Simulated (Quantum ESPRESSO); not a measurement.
# HgTe (Coloradoite): functionals and potentials for phonons, part 3 of 4

How much do the vibrations of HgTe (Coloradoite) move from one level of theory to another?

Quantum ESPRESSO 7.5; DFT LDA, scalar-relativistic, plane waves, GBRV ultrasoft pseudopotentials.

So far, highest optical zone-centre mode (no LO-TO term) (cm⁻¹): step 6 (modes with the sum rule) 118; step 10 (PBE GBRV ultrasoft, cell volume +10.0 %) 98.3.

The database entry behind the starting cell differs from later determinations by our own check (about 0.5 % short), so it need not match the best structure at ambient conditions.

## (11) A frozen mode, PBE, GBRV ultrasoft

Level of this step: DFT PBE, scalar-relativistic, plane waves, GBRV ultrasoft pseudopotentials (Quantum ESPRESSO).

The atoms are moved along one mode, by 0.015 Å at most in any Cartesian component, and the restoring forces give its frequency without the response code: a check of the response kernel of this functional.

frozen.in

```
 &control
    calculation='scf',
    prefix='x',
    outdir='./tmp',
    pseudo_dir='./pseudo',
    tprnfor=.true.,
 /
 &system
    ibrav=0,
    nat=2,
    ntyp=2,
    ecutwfc=40.0,
    ecutrho=240.0,
    occupations='smearing',
    smearing='mv',
    degauss=0.02,
 /
 &electrons
    conv_thr=1.0d-11,
    mixing_beta=0.7,
    electron_maxstep=100,
 /
ATOMIC_SPECIES
 Hg    200.5920  Hg.upf
 Te    127.6000  Te.upf
CELL_PARAMETERS angstrom
     0.000000000    3.331514041    3.331514041
     3.331514041    0.000000000    3.331514041
     3.331514041    3.331514041    0.000000000
ATOMIC_POSITIONS crystal
 Hg     0.000420590  -0.000430137  -0.002434259
 Te     0.249339241   0.250675545   0.253826913
K_POINTS automatic
 10 10 10 0 0 0
```

Launch:

```console
$ OMP_NUM_THREADS=1 mpirun -n 4 pw.x -nk 4 -in frozen.in > frozen.out
```

What it wrote:

```text
[banner, memory and clock lines left out]
Program PWSCF v.7.5

     G-vector sticks info

     bravais-lattice index     =            0
     lattice parameter (alat)  =       8.9034  a.u.
     unit-cell volume          =     499.0586 (a.u.)^3
     number of atoms/cell      =            2
     number of atomic types    =            2
     number of electrons       =        18.00
     number of Kohn-Sham states=           13
     kinetic-energy cutoff     =      40.0000  Ry
     charge density cutoff     =     240.0000  Ry
     scf convergence threshold =      1.0E-11
     mixing beta               =       0.7000
     number of iterations used =            8  plain     mixing
     Exchange-correlation= SLA  PW   PBE  PBE
                           (   1   4   3   4   0   0   0)

     celldm(1)=   8.903392  celldm(2)=   0.000000  celldm(3)=   0.000000
     celldm(4)=   0.000000  celldm(5)=   0.000000  celldm(6)=   0.000000

     crystal axes: (cart. coord. in units of alat)
               a(1) = (   0.000000   0.707107   0.707107 )
               a(2) = (   0.707107   0.000000   0.707107 )
               a(3) = (   0.707107   0.707107   0.000000 )

     reciprocal axes: (cart. coord. in units 2 pi/alat)
               b(1) = ( -0.707107  0.707107  0.707107 )
               b(2) = (  0.707107 -0.707107  0.707107 )
               b(3) = (  0.707107  0.707107 -0.707107 )

     PseudoPot. # 1 for Hg read from file:
     ./pseudo/Hg.upf
     Pseudo is Ultrasoft + core correction, Zval = 12.0
     Using radial grid of  985 points,  6 beta functions with:
                l(1) =   0
                l(2) =   0
                l(3) =   1
                l(4) =   1
                l(5) =   2
                l(6) =   2
     Q(r) pseudized with  8 coefficients,  rinner =    2.000   2.000   2.000
                                                       2.000   2.000

     PseudoPot. # 2 for Te read from file:
     ./pseudo/Te.upf
     Pseudo is Ultrasoft + core correction, Zval =  6.0
     Using radial grid of  891 points,  5 beta functions with:
                l(1) =   0
                l(2) =   0
                l(3) =   1
                l(4) =   1
                l(5) =   2
     Q(r) pseudized with  6 coefficients,  rinner =    1.800   1.800   1.800
                                                       1.800   1.800

     atomic species   valence    mass     pseudopotential
     Hg               12.00   200.59200     Hg( 1.00)
     Te                6.00   127.60000     Te( 1.00)

     No symmetry found

   Cartesian axes

     site n.     atom                  positions (alat units)
         1        Hg     tau(   1) = (  -0.0020254  -0.0014239  -0.0000068  )
         2        Te     tau(   2) = (   0.3567371   0.3557922   0.3535638  )

     number of k points=   504  Marzari-Vanderbilt smearing, width (Ry)=  0.0200

     Number of k-points >= 100: set verbosity='high' to print them.

     Dense  grid:    31139 G-vectors     FFT dimensions: (  45,  45,  45)

     Smooth grid:    16889 G-vectors     FFT dimensions: (  36,  36,  36)

     Initial potential from superposition of free atoms

     starting charge      17.9997, renormalised to      18.0000
     Starting wfcs are   13 randomized atomic wfcs

     per-process dynamical memory:    78.4 Mb

     Self-consistent Calculation

     iteration #  1     ecut=    40.00 Ry     beta= 0.70
     Davidson diagonalization with overlap
     ethr =  1.00E-02,  avg # of iterations =  4.0

     Threshold (ethr) on eigenvalues was too large:
     Diagonalizing with lowered threshold

     Davidson diagonalization with overlap
     ethr =  2.53E-04,  avg # of iterations =  2.7

     WARNING: integrated charge=    18.00633889, expected=    18.00000000

     total energy              =    -134.27641534 Ry
     estimated scf accuracy    <       0.04782957 Ry

     iteration #  2     ecut=    40.00 Ry     beta= 0.70
     Davidson diagonalization with overlap
     ethr =  2.66E-04,  avg # of iterations =  2.2

     WARNING: integrated charge=    18.00399889, expected=    18.00000000

     total energy              =    -134.29064563 Ry
     estimated scf accuracy    <       0.03941141 Ry

     iteration #  3     ecut=    40.00 Ry     beta= 0.70
     Davidson diagonalization with overlap
     ethr =  2.19E-04,  avg # of iterations =  2.0

     WARNING: integrated charge=    18.00113117, expected=    18.00000000

     total energy              =    -134.29951461 Ry
     estimated scf accuracy    <       0.00057658 Ry

     iteration #  4     ecut=    40.00 Ry     beta= 0.70
     Davidson diagonalization with overlap
     ethr =  3.20E-06,  avg # of iterations =  5.7

     WARNING: integrated charge=    18.00015782, expected=    18.00000000

     total energy              =    -134.29964582 Ry
     estimated scf accuracy    <       0.00004750 Ry

     iteration #  5     ecut=    40.00 Ry     beta= 0.70
     Davidson diagonalization with overlap
     ethr =  2.64E-07,  avg # of iterations =  2.4

     WARNING: integrated charge=    18.00001273, expected=    18.00000000

     total energy              =    -134.29965517 Ry
     estimated scf accuracy    <       0.00000209 Ry

     iteration #  6     ecut=    40.00 Ry     beta= 0.70
     Davidson diagonalization with overlap
     ethr =  1.16E-08,  avg # of iterations =  4.5

     WARNING: integrated charge=    18.00000302, expected=    18.00000000

     total energy              =    -134.29965677 Ry
     estimated scf accuracy    <       0.00000024 Ry

     iteration #  7     ecut=    40.00 Ry     beta= 0.70
     Davidson diagonalization with overlap
     ethr =  1.32E-09,  avg # of iterations =  2.6

     total energy              =    -134.29965686 Ry
     estimated scf accuracy    <       0.00000001 Ry

     iteration #  8     ecut=    40.00 Ry     beta= 0.70
     Davidson diagonalization with overlap
     ethr =  7.52E-11,  avg # of iterations =  3.5

     total energy              =    -134.29965686 Ry
     estimated scf accuracy    <          1.9E-09 Ry

     iteration #  9     ecut=    40.00 Ry     beta= 0.70
     Davidson diagonalization with overlap
     ethr =  1.04E-11,  avg # of iterations =  2.3

     total energy              =    -134.29965686 Ry
     estimated scf accuracy    <          1.2E-11 Ry

     iteration # 10     ecut=    40.00 Ry     beta= 0.70
     Davidson diagonalization with overlap
     ethr =  1.00E-13,  avg # of iterations =  5.3

     total energy              =    -134.29965686 Ry
     estimated scf accuracy    <          1.2E-11 Ry

     iteration # 11     ecut=    40.00 Ry     beta= 0.70
     Davidson diagonalization with overlap
     ethr =  1.00E-13,  avg # of iterations =  2.0

     End of self-consistent calculation

     Number of k-points >= 100: set verbosity='high' to print the bands.

     the Fermi energy is     4.9850 ev

!    total energy              =    -134.29965686 Ry
     estimated scf accuracy    <          4.1E-14 Ry
     smearing contrib. (-TS)   =       0.00070125 Ry
     internal energy E=F+TS    =    -134.30035812 Ry

     The total energy is F=E-TS. E is the sum of the following terms:
     one-electron contribution =     -36.47565023 Ry
     hartree contribution      =      30.34383465 Ry
     xc contribution           =     -53.45587347 Ry
     ewald contribution        =     -74.71266906 Ry

     convergence has been achieved in  11 iterations

     Forces acting on atoms (cartesian axes, Ry/au):

     atom    1 type  1   force =     0.00264926    0.00186618   -0.00017309
     atom    2 type  2   force =    -0.00264926   -0.00186618    0.00017309

     Total force =     0.004589     Total SCF correction =     0.000000

     XML data file, charge density, pseudopotentials, collected wavefunctions
```

It took 78 s on 4 MPI ranks of Arm Neoverse V1, shared host; 5.2 min of CPU time.

This step gave:

```yaml
frequency_from_the_forces: 98.4 cm⁻¹
frequency_from_linear_response: 98.3 cm⁻¹
```

The forces give 98.4 cm⁻¹ against 98.3 cm⁻¹ from linear response after the sum rule.

## (12) Relaxing the cell and atoms, PBEsol, GBRV ultrasoft

The potential files change with the level, under the same file names as before.

This step: DFT PBEsol, scalar-relativistic, plane waves, GBRV ultrasoft pseudopotentials (Quantum ESPRESSO 7.5).

relax.in

```
 &control
    calculation='vc-relax',
    prefix='x',
    outdir='./tmp',
    pseudo_dir='./pseudo',
    tprnfor=.true.,
    tstress=.true.,
    forc_conv_thr=2.0d-05,
    etot_conv_thr=1.0d-07,
    nstep=40,
 /
 &system
    ibrav=0,
    nat=2,
    ntyp=2,
    ecutwfc=48,
    ecutrho=288.0,
    occupations='smearing',
    smearing='mv',
    degauss=0.02,
 /
 &electrons
    conv_thr=1.0d-11,
    mixing_beta=0.7,
    electron_maxstep=100,
 /
 &ions
 /
 &cell
    press_conv_thr=0.2,
 /
ATOMIC_SPECIES
 Hg    200.5920  Hg.upf
 Te    127.6000  Te.upf
CELL_PARAMETERS angstrom
     0.000000000    3.226923337    3.226923337
     3.226923337    0.000000000    3.226923337
     3.226923337    3.226923337    0.000000000
ATOMIC_POSITIONS crystal
 Hg     0.000000000   0.000000000   0.000000000
 Te     0.250000000   0.250000000   0.250000000
K_POINTS automatic
 10 10 10 0 0 0
```

Launch:

```console
$ OMP_NUM_THREADS=1 mpirun -n 4 pw.x -nk 4 -in relax.in > relax.out
```

What it wrote:

```text
[banners, grids, parts of the stress and lines that vanish by symmetry left out]
[banner, memory and clock lines left out]
Program PWSCF v.7.5

[...]
kinetic-energy cutoff     =      48.0000  Ry
     charge density cutoff     =     288.0000  Ry
     scf convergence threshold =      1.0E-11
[...]
energy convergence thresh.=      1.0E-07
     force convergence thresh. =      2.0E-05
     press convergence thresh. =      2.0E-01
     Exchange-correlation= SLA  PW   PSX  PSC
                           (   1   4  10   8   0   0   0)
[...]
24 Sym. Ops. (no inversion) found
[...]
number of k points=    47  Marzari-Vanderbilt smearing, width (Ry)=  0.0200
[...]
End of self-consistent calculation
[...]
the Fermi energy is     6.1014 ev
!    total energy              =    -133.97559280 Ry
[...]
press convergence thresh. =      2.0E-01
     Exchange-correlation= SLA  PW   PSX  PSC
                           (   1   4  10   8   0   0   0)
[...]
24 Sym. Ops. (no inversion) found
[...]
number of k points=    47  Marzari-Vanderbilt smearing, width (Ry)=  0.0200
[...]
c_bands:  1 eigenvalues not converged
     c_bands:  1 eigenvalues not converged
[...]
End of self-consistent calculation
[...]
the Fermi energy is     5.6503 ev
!    total energy              =    -133.97637383 Ry
[...]
convergence has been achieved in  12 iterations
[...]
atom    1 type  1   force =     0.00000000   -0.00000000    0.00000000
     atom    2 type  2   force =    -0.00000000    0.00000000   -0.00000000
     Total force =     0.000000     Total SCF correction =     0.000000
[...]
total   stress  (Ry/bohr**3)                   (kbar)     P=       -0.05
[...]
XML data file, charge density, pseudopotentials, collected wavefunctions
```

Elapsed: 57 s, on 4 MPI ranks.

Relaxation path:

```csv
step,energy less that of the first step (eV),largest force (eV/Å),pressure (GPa),volume (Å³)
1,0.0000,0.0000,1.53,67.20
2,-0.0044,0.0000,1.15,67.73
3,-0.0078,0.0000,0.74,68.31
4,-0.0103,0.0000,0.17,69.19
5,-0.0105,0.0000,0.01,69.46
6,-0.0105,0.0000,0.00,69.47
7,-0.0106,0.0000,-0.01,69.47
```

```
conventional cell, symmetrised  before  after  change
                         a (Å)   6.454  6.525  +1.1 %
                         b (Å)   6.454  6.525  +1.1 %
                         c (Å)   6.454  6.525  +1.1 %
              volume (Å³/atom)   33.60  34.73  +3.4 %
```

The relaxed structure:

```
CELL_PARAMETERS angstrom
0.00000 3.26272 3.26272
3.26272 0.00000 3.26272
3.26272 3.26272 0.00000
ATOMIC_POSITIONS crystal
Hg 0.00000 0.00000 0.00000
Te 0.25000 0.25000 0.25000
```

Numbers from this step:

```yaml
volume_per_atom: 34.73 Å³
pressure: -0.005 GPa
```

The volume changes by +3.4 % from the cell with which this run began.

## (13) Ground state, PBEsol, GBRV ultrasoft

scf.in

```
 &control
    calculation='scf',
    prefix='x',
    outdir='./tmp',
    pseudo_dir='./pseudo',
    tprnfor=.true.,
    tstress=.true.,
 /
 &system
    ibrav=0,
    nat=2,
    ntyp=2,
    ecutwfc=40.0,
    ecutrho=240.0,
    occupations='smearing',
    smearing='mv',
    degauss=0.02,
 /
 &electrons
    conv_thr=1.0d-12,
    mixing_beta=0.7,
    electron_maxstep=100,
 /
ATOMIC_SPECIES
 Hg    200.5920  Hg.upf
 Te    127.6000  Te.upf
CELL_PARAMETERS angstrom
     0.000000000    3.262721693    3.262721693
     3.262721693    0.000000000    3.262721693
     3.262721693    3.262721693    0.000000000
ATOMIC_POSITIONS crystal
 Hg     0.000000000   0.000000000   0.000000000
 Te     0.250000000   0.250000000   0.250000000
K_POINTS automatic
 10 10 10 0 0 0
```

Launch:

```console
$ OMP_NUM_THREADS=1 mpirun -n 4 pw.x -nk 4 -in scf.in > scf.out
```

What it wrote:

```text
[banners, grids, parts of the stress and lines that vanish by symmetry left out]
[banner, memory and clock lines left out]
Program PWSCF v.7.5

[...]
kinetic-energy cutoff     =      40.0000  Ry
     charge density cutoff     =     240.0000  Ry
     scf convergence threshold =      1.0E-12
[...]
Exchange-correlation= SLA  PW   PSX  PSC
                           (   1   4  10   8   0   0   0)
[...]
24 Sym. Ops. (no inversion) found
[...]
number of k points=    47  Marzari-Vanderbilt smearing, width (Ry)=  0.0200
[...]
End of self-consistent calculation
[...]
the Fermi energy is     5.6503 ev
!    total energy              =    -133.97633792 Ry
[...]
convergence has been achieved in  12 iterations
[...]
atom    1 type  1   force =     0.00000000    0.00000000    0.00000000
     atom    2 type  2   force =     0.00000000    0.00000000    0.00000000
     Total force =     0.000000     Total SCF correction =     0.000000
[...]
total   stress  (Ry/bohr**3)                   (kbar)     P=        0.06
[...]
XML data file, charge density, pseudopotentials, collected wavefunctions
```

Elapsed: 10 s, on 4 MPI ranks.

This step gave:

- pressure: 0.006000 GPa

(Part 3 of 4 ends here.)

[Host names and launcher messages were left out of these logs when they were recorded.]

[Logs are printed without paths, hosts, clocks, repeated set-up lines and the standing remarks that a program may print on its own settings, such as how far it seeks lower states.]

[Hosts, paths, dates, database ids (printed as entryN), source tags and the programs' standing remarks are cut or masked in the printed files.]
